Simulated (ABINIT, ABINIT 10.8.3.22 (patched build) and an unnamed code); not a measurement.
# Excitons of SiC (F-43m): kernels and approximations

How far does the k mesh set the exciton binding of SiC (F-43m)?

Calculated with ABINIT 10.8.3.22 (patched build) and the unnamed code; PBE and many-body steps on it, plane waves.

## Step 1: Starting point

The structure is cubic, space group F-43m (No. 216). The conventional cell has a = 4.358 Å, b = 4.358 Å, c = 4.358 Å, α = 90.00°, β = 90.00°, γ = 90.00°. Nearest to Si lie 4 C at 1.89 Å. C has 4 Si at 1.89 Å nearest. Farther neighbours are not listed.

The cell and positions come from the Crystallography Open Database and are kept as given unless a step says otherwise.

## Step 2: Empty states on the mesh, 6×6×6 mesh, 26 bands

This step: ABINIT 10.8.3.22 (patched build); DFT, PBE, plane waves, norm-conserving pseudopotentials.

The sums over transitions need many empty states on a uniform mesh; this step solves for them.

run.abi reads:

```
acell 3*1.0 Angstrom
rprim 
  -0.000000000000 2.179000000000 2.179000000000
  2.179000000000 -0.000000000000 2.179000000000
  2.179000000000 2.179000000000 -0.000000000000
ntypat 2
znucl 14 6
natom 2
typat 1 2
xred 
  0.000000000000 0.000000000000 0.000000000000
  0.250000000000 0.250000000000 0.250000000000
pp_dirpath "pseudos"
pseudos "Si.upf, C.upf"
ecut 37
ngkpt 6 6 6
nshiftk 1
shiftk 0 0 0
kptopt 1
chksymbreak 0
iscf -2
irdden 1
istwfk *1
nband 26
nbdbuf 4
tolwfr 1e-09
nstep 60
prtvol 0
indata_prefix "in"
outdata_prefix "out"
tmpdata_prefix "tmp"
```

On the command line:

```sh
abinit run.abi > log
```

Numbers of over 12 decimals in the logs are rounded to 6 here.

What it wrote:

```text
.Version 10.8.3.22 of ABINIT. v10.8.2 released Aug 2026.

 Symmetries : space group F-4 3 m (#216); Bravais cF (face-center cubic)
[... echo of the input left out ...]
== DATASET  1 ==================================================================
-   mpi_nproc: 1, omp_nthreads: -1 (-1 if OMP is not activated)

--- !DatasetInfo
iteration_state: {dtset: 1, }
dimensions: {natom: 2, nkpt: 16, mband: 26, nsppol: 1, nspinor: 1, nspden: 1, mpw: 1524, }
cutoff_energies: {ecut:  37.0, pawecutdg:  -1.0, }
[...]
0.78510    0.78510    0.85604    0.88634    0.88634    0.88634    1.11545    1.48606
   1.48606    1.48606    1.77947    1.77947    1.77947    1.82670    1.82670    2.00745
   2.00745    2.00745
 prteigrs : prtvol=0 or 1, do not print more k-points.

== END DATASET(S) ==============================================================
================================================================================

 -outvars: echo values of variables after computation  --------
            nband          26
             nkpt          16
          spgroup         216
 [... the other variables as echoed above ...]

 Calculation completed.
```

Run time: 6.7 s. Hardware: 1 MPI rank of Arm Neoverse V2, shared host; peak memory 0.06 GiB.

This step gave:

```yaml
gap: 1.361 eV
k_of_the_valence_top: 0, 0, 0
k_of_the_conduction_bottom: 0.5, 0.5, 0
least_direct_gap: 4.553 eV
k_points_computed: 16
lowest_point_of_the_top_converged_band_above_the_valence_top: 36.93 eV
```

On this mesh the gap is 1.361 eV.

The density comes from a self-consistent run that is not shown.

## Step 3: Screening, 6×6×6 mesh, 22 bands, screening to 119.7 eV

The RPA dielectric matrix is built and inverted for each q.

This step: RPA screening on PBE, plane waves, norm-conserving pseudopotentials.

run.abi: that of step 2 with these lines changed.

```diff
@@ -20,10 +20,11 @@
 chksymbreak 0
-iscf -2
-irdden 1
 istwfk *1
-nband 26
-nbdbuf 4
-tolwfr 1e-09
-nstep 60
-prtvol 0
+occopt 1
+irdwfk 1
+optdriver 3
+nband 22
+ecuteps 4.4
+inclvkb 2
+awtr 1
+symchi 1
 indata_prefix "in"
```

On the command line:

```sh
abinit run.abi > log
```

What it wrote:

```text
.Version 10.8.3.22 of ABINIT. v10.8.2 released Aug 2026.

 Symmetries : space group F-4 3 m (#216); Bravais cF (face-center cubic)
[... echo of the input left out ...]
== DATASET  1 ==================================================================
-   mpi_nproc: 1, omp_nthreads: -1 (-1 if OMP is not activated)

--- !DatasetInfo
iteration_state: {dtset: 1, }
dimensions: {natom: 2, nkpt: 16, mband: 22, nsppol: 1, nspinor: 1, nspden: 1, mpw: 1524, }
cutoff_energies: {ecut:  37.0, pawecutdg:  -1.0, }
[...]
--------------------------------------------------------------------------------
[... chi0 elements left out ...]
 For q-point:  0.000010 0.000020 0.000030
  dielectric constant =   7.0845
  dielectric constant without local fields =   7.7347

  Average fulfillment of the sum rule on Im[epsilon] for q-point    1 :     46.68  [%]
[... wings left out ...]
  q-point number  2        q = ( 0.166667, 0.000000, 0.000000) [r.l.u.]
--------------------------------------------------------------------------------
[... chi0 elements left out ...]
  Average fulfillment of the sum rule on Im[epsilon] for q-point    2 :     82.53  [%]

 [... 14 further q-points ...]
```

Run time: 14 s. Hardware: 1 MPI rank; peak memory 0.15 GiB.

This step gave:

- ε∞ with local fields, on this mesh, along the program's q direction: 7.085
- the same without local fields: 7.735
- plasma frequency: 23.09 eV
- plane waves in the screening matrix: 59

Local fields lower ε∞ by 8 %.

## Step 4: Self-energy, 6×6×6 mesh, 22 bands, screening to 119.7 eV

The self-energy is evaluated for the states that the input lists, and the levels follow from it, in one-shot runs by the linearised quasiparticle equation.

This step: G0W0 on PBE, plane waves, norm-conserving pseudopotentials.

run.abi: that of step 3 with these lines changed.

```diff
@@ -23,8 +23,17 @@
 irdwfk 1
-optdriver 3
+optdriver 4
 nband 22
+gwcalctyp 0
+ecutsigx 37
+symsigma 1
+nkptgw 2
+kptgw 
+  0.0000000000 0.0000000000 0.0000000000
+  0.5000000000 0.5000000000 0.0000000000
+bdgw 
+  2 8
+  3 6
 ecuteps 4.4
-inclvkb 2
-awtr 1
-symchi 1
+irdscr 1
+ppmodel 1
 indata_prefix "in"
```

On the command line:

```sh
abinit run.abi > log
```

What it wrote:

```text
.Version 10.8.3.22 of ABINIT. v10.8.2 released Aug 2026.

 Symmetries : space group F-4 3 m (#216); Bravais cF (face-center cubic)
[... echo of the input left out ...]
== DATASET  1 ==================================================================
-   mpi_nproc: 1, omp_nthreads: -1 (-1 if OMP is not activated)

--- !DatasetInfo
iteration_state: {dtset: 1, }
dimensions: {natom: 2, nkpt: 16, mband: 22, nsppol: 1, nspinor: 1, nspden: 1, mpw: 1524, }
cutoff_energies: {ecut:  37.0, pawecutdg:  -1.0, }
[...]
Band     E0 <VxcDFT>   SigX SigC(E0)      Z dSigC/dE  Sig(E)    E-E0       E
[...]
5   8.196 -10.505  -6.372  -3.442   0.824  -0.214  -9.936   0.569   8.766
        6  11.168 -10.770  -5.961  -3.849   0.826  -0.210  -9.977   0.793  11.961

== END DATASET(S) ==============================================================
================================================================================

 -outvars: echo values of variables after computation  --------
           etotal      0.0000000000E+00
            nband          22
             nkpt          16
          spgroup         216
 [... the other variables as echoed above ...]

 Calculation completed.
```

It took 3 s on 1 MPI rank; peak memory 0.15 GiB.

Numbers from this step:

```yaml
g0w0_gap_on_the_points_computed: 1.890 eV
starting_gap_on_the_mesh: 1.361 eV
k_of_the_valence_top: 0, 0, 0
k_of_the_conduction_bottom: 0.5, 0.5, 0
least_direct_g0w0_gap_on_the_computed_points: 5.515 eV
```

The gap on the mesh goes from 1.36 eV to 1.89 eV, a correction of +0.53 eV.

The gap opens by 0.529 eV; the next steps shift the empty bands rigidly by 0.529 eV. The least direct G0W0 gap is 5.515 eV, so this shift leaves the direct transitions −0.43 eV off.

## Step 5: Excitons

Optical absorption needs the electron-hole interaction, solved here in a basis of vertical transitions on the mesh.

This step: Bethe-Salpeter equation on PBE with a scissors shift, plane waves, norm-conserving pseudopotentials.

run.abi: that of step 4 with these lines changed.

```diff
@@ -23,17 +23,17 @@
 irdwfk 1
-optdriver 4
-nband 22
-gwcalctyp 0
-ecutsigx 37
-symsigma 1
-nkptgw 2
-kptgw 
-  0.0000000000 0.0000000000 0.0000000000
-  0.5000000000 0.5000000000 0.0000000000
-bdgw 
-  2 8
-  3 6
-ecuteps 4.4
+optdriver 99
+bs_calctype 1
+mbpt_sciss 0.529 eV
+bs_loband 2
+nband 6
+bs_exchange_term 1
+bs_coulomb_term 11
+bs_coupling 0
+bs_algorithm 1
+bs_freq_mesh 0 11 0.1 eV
+zcut 0.15 eV
+ecuteps 4
+ecutwfn 18.5
+inclvkb 2
 irdscr 1
-ppmodel 1
 indata_prefix "in"
```

On the command line:

```sh
abinit run.abi > log
```

What it wrote:

```text
.Version 10.8.3.22 of ABINIT. v10.8.2 released Aug 2026.

 Symmetries : space group F-4 3 m (#216); Bravais cF (face-center cubic)
[... echo of the input left out ...]
== DATASET  1 ==================================================================
-   mpi_nproc: 1, omp_nthreads: -1 (-1 if OMP is not activated)

--- !DatasetInfo
iteration_state: {dtset: 1, }
dimensions: {natom: 2, nkpt: 16, mband: 6, nsppol: 1, nspinor: 1, nspden: 1, mpw: 544, }
cutoff_energies: {ecut:  18.5, pawecutdg:  -1.0, }
electrons: {nelect:   8.00000000E+00, charge:   0.00000000E+00, occopt:   1.00000000E+00, tsmear:   1.00000000E-02, }

 Exciton: Calculation of dielectric properties by solving the Bethe-Salpeter equation
 in frequency domain and reciprocal space on a transitions basis set.
 Based on a program developed by L. Reining, V. Olevano, F. Sottile,
 S. Albrecht, and G. Onida. Incorporated in ABINIT by M. Giantomassi.

.Using double precision arithmetic ; gwpc =  8

[... cell and pseudopotentials left out ...]
--------------------------------------------------------------------------------

 ==== K-mesh for the wavefunctions ====
 Number of points in the irreducible wedge :    16
[... list of points left out ...]
 Together with 24 symmetry operations and time-reversal symmetry
 yields   216 points in the full Brillouin Zone.

 ==== Q-mesh for the screening function ====
 Number of points in the irreducible wedge :    16
[... list of points left out ...]
 Together with 24 symmetry operations and time-reversal symmetry
 yields   216 points in the full Brillouin Zone.

 vcoul_init : cutoff-mode = AUXILIARY_FUNCTION
 q-points for optical limit:   1
     1)      0.000010    0.000020    0.000030
 setmesh: FFT mesh size selected  =    15x   15x   15
          total number of points  =         3375

 ==== Fundamental parameters for the solution of the Bethe-Salpeter equation: ====
 Algorithm: Direct diagonalization.
 Dimension of the v, W matrices,  npweps  = 59
 Cutoff for the wavefunctions,    npwwfn  = 531
 Number of k-points in the IBZ,   nkibz   = 16
 Highest empty band included,     nband   = 6
 === Spin UP ===
 Number of resonant transitions          1296
 Lowest occupied state                   2
 Highest occupied state                  4
 Lowest unoccupied state                 5
 Highest unoccupied state                6
 Minimum frequency [eV]           Emin    =   0.00
 Maximum frequency [eV]           Emax    =  11.00
 Frequency step [eV]              dE      =   0.10
 Lorentzian broadening [eV]       eta     =   0.15
 RPA L0 with KS energies and KS wavefunctions
 Scissors operator energy [eV] =          0.53
 Local fields effects (v term) included
 Excitonic effects (W term) included
 Full W_GG' included
 W is read from an external SCR file
 Resonant-only calculation (Hermitian case)

 Calculating epsilon_Macro(q-->0,w), along the following directions:
 q = (  0.756738  0.000000  0.000000) [r.l.u.]
 q = (  0.000000  0.756738  0.000000) [r.l.u.]
 q = (  0.000000  0.000000  0.756738) [r.l.u.]
 q = (  0.000000  0.655354  0.655354) [r.l.u.]
 q = (  0.655354  0.000000  0.655354) [r.l.u.]
 q = (  0.655354  0.655354  0.000000) [r.l.u.]
 Number of electrons calculated from density =    7.9983; Expected =    8.0000
 average of density, n =  0.057280
 r_s =    1.6093
 omega_plasma =   23.0864 [eV]

. Writing resonant excitonic Hamiltonian on file out_BSR; file size=   0.01 [Gb].
 Direct diagonalization of the resonant excitonic Hamiltonian, Matrix size= 1296
. Using LAPACK sequential version.
 Excitonic eigenvalues in eV up to n=   32
   4.72433   4.72642   4.72684   4.73061   4.73494   4.73608   5.40511   5.40708
   5.40895   5.41507   5.41529   5.41728   5.43224   5.43393   5.43426   5.43783
   5.43806   5.43938   5.66446   5.66754   5.66777   5.68072   5.68281   5.68303
   5.69363   5.69373   5.69440   5.69454   5.69480   5.69561   5.69692   5.69746

 First excitonic eigenvalue=    4.72 [eV]
 Last  excitonic eigenvalue=   16.47 [eV]

 GW  direct gap       5.08  0.00 [eV]
 EXC direct gap       4.72  0.00 [eV]
 EXC binding energy   0.36  0.00 [eV]

 Excitonic eigenvalues up to the GW energy gap [eV]
  1 (  4.72  0.00)
  2 (  4.73  0.00)
  3 (  4.73  0.00)
  4 (  4.73  0.00)
  5 (  4.73  0.00)
  6 (  4.74  0.00)

 Macroscopic dielectric function:
 omega [eV] <KS_RPA_nlf>  <GW_RPA_nlf>  <BSE>
   0.0000   6.7268   0.0000   6.3098   0.0000   6.8871   0.0000
   0.1000   6.7281   0.0040   6.3109   0.0031   6.8885   0.0043
   0.2000   6.7321   0.0080   6.3140   0.0062   6.8928   0.0086
   0.3000   6.7387   0.0120   6.3192   0.0094   6.8999   0.0129
   0.4000   6.7480   0.0160   6.3264   0.0125   6.9099   0.0172
   0.5000   6.7600   0.0201   6.3358   0.0157   6.9228   0.0217
   0.6000   6.7748   0.0243   6.3474   0.0190   6.9387   0.0262
   0.7000   6.7924   0.0285   6.3611   0.0223   6.9576   0.0307
   0.8000   6.8128   0.0329   6.3770   0.0256   6.9796   0.0354
   0.9000   6.8361   0.0373   6.3952   0.0290   7.0048   0.0402

 Writing KS-RPA macroscopic dielectric function without local fields to file: out_RPA_NLF_MDF
 Writing GW-RPA macroscopic dielectric function without local fields to file: out_GW_NLF_MDF
 Writing EXC Macroscopic dielectric function to file: out_EXC_MDF

== END DATASET(S) ==============================================================
================================================================================

 -outvars: echo values of variables after computation  --------
           etotal      0.0000000000E+00
            nband           6
             nkpt          16
          spgroup         216
 [... the other variables as echoed above ...]

 Calculation completed.
```

It took 32 s on 1 MPI rank; peak memory 0.09 GiB.

This step gave:

```yaml
direct_gap_of_the_transition_levels: 5.082 eV
transitions_in_the_window: 1296
first_strong_exciton_over_a_fiftieth_of_the_strongest_listed: 4.726 eV
lowest_state: 4.724 eV
binding_of_the_lowest_state_below_the_direct_gap: 0.3573 eV
coulomb_term_of_one_mesh_cell: 0.3504 eV
```

The binding is 1.0 times the screened Coulomb term of one mesh cell (0.35 eV), so it is not shown settled.

The lowest state lies at 4.724 eV, 0.357 eV under the direct gap.

Lines within 3 meV are set at the lowest of them, and the highest group, which the list may cut short, is left out. Lines of the exciton spectrum (strongest = 100):

```csv
position (eV),lines merged,"oscillator strength, relative"
4.724,3,13
4.731,1,19
4.735,2,19
5.405,3,8.5
5.415,3,100
5.432,3,2.3
```

The ε₂ has structure finer than the step of the table below, so its rows give means over 0.5 eV, whole bins alone (the curve runs from 0 to 10.9 eV). Peaks (eV: height): BSE 5.70: 21.4, 6.60: 34.0; no electron-hole interaction 6.00: 17.1, 7.20: 37.5; Kohn-Sham, no shift 5.50: 18.0, 6.60: 37.6.

Mean over the three Cartesian directions of q; broadening 0.15 eV; transition window only. Limits: finite bands, cutoff and mesh; exciton not shown settled in the k mesh. Table of ε₂ by photon energy; means over each step:

```csv
photon energy (eV),BSE,no electron-hole interaction,"Kohn-Sham, no shift"
0.5,0.0218,0.0158,0.0202
1.0,0.0455,0.0327,0.0421
1.5,0.0734,0.0519,0.0678
2.0,0.109,0.0755,0.101
2.5,0.159,0.106,0.146
3.0,0.236,0.150,0.217
3.5,0.374,0.218,0.350
4.0,0.716,0.344,0.748
4.5,2.98,0.705,2.92
5.0,5.12,2.83,4.45
5.5,16.2,4.11,12.9
6.0,14.9,12.9,10.3
6.5,26.9,10.2,25.5
7.0,13.8,24.3,15.7
7.5,6.09,17.1,8.15
8.0,6.38,8.21,8.06
8.5,6.01,8.01,7.13
9.0,4.88,7.32,6.16
9.5,4.24,6.15,5.16
10.0,2.94,5.26,2.86
10.5,2.63,2.92,3.54
```

## Step 6: Triplet (no exchange term)

run.abi: that of step 5 with these lines changed.

```diff
@@ -28,3 +28,3 @@
 nband 6
-bs_exchange_term 1
+bs_exchange_term 0
 bs_coulomb_term 11
@@ -32,3 +32,3 @@
 bs_algorithm 1
-bs_freq_mesh 0 11 0.1 eV
+bs_freq_mesh 0 9 0.05 eV
 zcut 0.15 eV
```

On the command line:

```sh
abinit run.abi > log
```

What it wrote:

```text
.Version 10.8.3.22 of ABINIT. v10.8.2 released Aug 2026.

 Symmetries : space group F-4 3 m (#216); Bravais cF (face-center cubic)
[... echo of the input left out ...]
== DATASET  1 ==================================================================
-   mpi_nproc: 1, omp_nthreads: -1 (-1 if OMP is not activated)

--- !DatasetInfo
iteration_state: {dtset: 1, }
dimensions: {natom: 2, nkpt: 16, mband: 6, nsppol: 1, nspinor: 1, nspden: 1, mpw: 544, }
cutoff_energies: {ecut:  18.5, pawecutdg:  -1.0, }
electrons: {nelect:   8.00000000E+00, charge:   0.00000000E+00, occopt:   1.00000000E+00, tsmear:   1.00000000E-02, }

 Exciton: Calculation of dielectric properties by solving the Bethe-Salpeter equation
 in frequency domain and reciprocal space on a transitions basis set.
 Based on a program developed by L. Reining, V. Olevano, F. Sottile,
 S. Albrecht, and G. Onida. Incorporated in ABINIT by M. Giantomassi.

.Using double precision arithmetic ; gwpc =  8

[... cell and pseudopotentials left out ...]
--------------------------------------------------------------------------------

 ==== K-mesh for the wavefunctions ====
 Number of points in the irreducible wedge :    16
[... list of points left out ...]
 Together with 24 symmetry operations and time-reversal symmetry
 yields   216 points in the full Brillouin Zone.

 ==== Q-mesh for the screening function ====
 Number of points in the irreducible wedge :    16
[... list of points left out ...]
 Together with 24 symmetry operations and time-reversal symmetry
 yields   216 points in the full Brillouin Zone.

 vcoul_init : cutoff-mode = AUXILIARY_FUNCTION
 q-points for optical limit:   1
     1)      0.000010    0.000020    0.000030
 setmesh: FFT mesh size selected  =    15x   15x   15
[...]
average of density, n =  0.057280
 r_s =    1.6093
 omega_plasma =   23.0864 [eV]

. Writing resonant excitonic Hamiltonian on file out_BSR; file size=   0.01 [Gb].
 Direct diagonalization of the resonant excitonic Hamiltonian, Matrix size= 1296
. Using LAPACK sequential version.
 Excitonic eigenvalues in eV up to n=   32
   4.71551   4.71737   4.71781   4.72198   4.73015   4.73141   5.38461   5.38706
   5.39079   5.40002   5.40106   5.40284   5.43010   5.43032   5.43173   5.43210
   5.43374   5.43387   5.65236   5.65503   5.66002   5.66238   5.67068   5.67190
   5.69091   5.69144   5.69270   5.69287   5.69304   5.69312   5.69359   5.69374

 First excitonic eigenvalue=    4.72 [eV]
 Last  excitonic eigenvalue=   16.41 [eV]

 GW  direct gap       5.08  0.00 [eV]
 EXC direct gap       4.72  0.00 [eV]
 EXC binding energy   0.37  0.00 [eV]

 Excitonic eigenvalues up to the GW energy gap [eV]
  1 (  4.72  0.00)
  2 (  4.72  0.00)
  3 (  4.72  0.00)
  4 (  4.72  0.00)
  5 (  4.73  0.00)
  6 (  4.73  0.00)

 Macroscopic dielectric function:
 omega [eV] <KS_RPA_nlf>  <GW_RPA_nlf>  <BSE>
   0.0000   6.7268   0.0000   6.3098   0.0000   7.0997   0.0000
   0.0500   6.7271   0.0020   6.3101   0.0016   7.1001   0.0023
   0.1000   6.7281   0.0040   6.3109   0.0031   7.1013   0.0047
[...]
0.4000   6.7480   0.0160   6.3264   0.0125   7.1248   0.0189
   0.4500   6.7537   0.0181   6.3309   0.0141   7.1315   0.0214

 Writing KS-RPA macroscopic dielectric function without local fields to file: out_RPA_NLF_MDF
 Writing GW-RPA macroscopic dielectric function without local fields to file: out_GW_NLF_MDF
 Writing EXC Macroscopic dielectric function to file: out_EXC_MDF

== END DATASET(S) ==============================================================
================================================================================

 -outvars: echo values of variables after computation  --------
           etotal      0.0000000000E+00
            nband           6
             nkpt          16
          spgroup         216
 [... the other variables as echoed above ...]

 Calculation completed.
```

Wall time 32 s (1 MPI rank); peak memory 0.09 GiB.

The lowest triplet lies at 4.716 eV; without spin-orbit coupling triplets are dark, so no spectrum is read.

[end of part 1 of 3]

[Paths, hosts, dates, memory and timing lines, banners, echoed tables and standing remarks are left out of the program output.]

[Logs are printed without paths, hosts, clocks, repeated set-up lines and the standing remarks that a program may print on its own settings, such as how far it seeks lower states.]

[Runs of the session that timed out or met a known fault of the program may be left out.]

[Hosts, paths, dates, database ids (printed as entryN), source tags and the programs' standing remarks are cut or masked in the printed files.]

[G0W0 gaps are taken among the corrected bands and points alone; a level outside them can change the order at an edge.]

[Where the unnamed code stands beside ABINIT at settings called matched, ABINIT's density can come from a denser mesh and the files from another edition; pairs whose starting gaps differed by over 0.03 eV were left out, so agreement reads better than it is.]
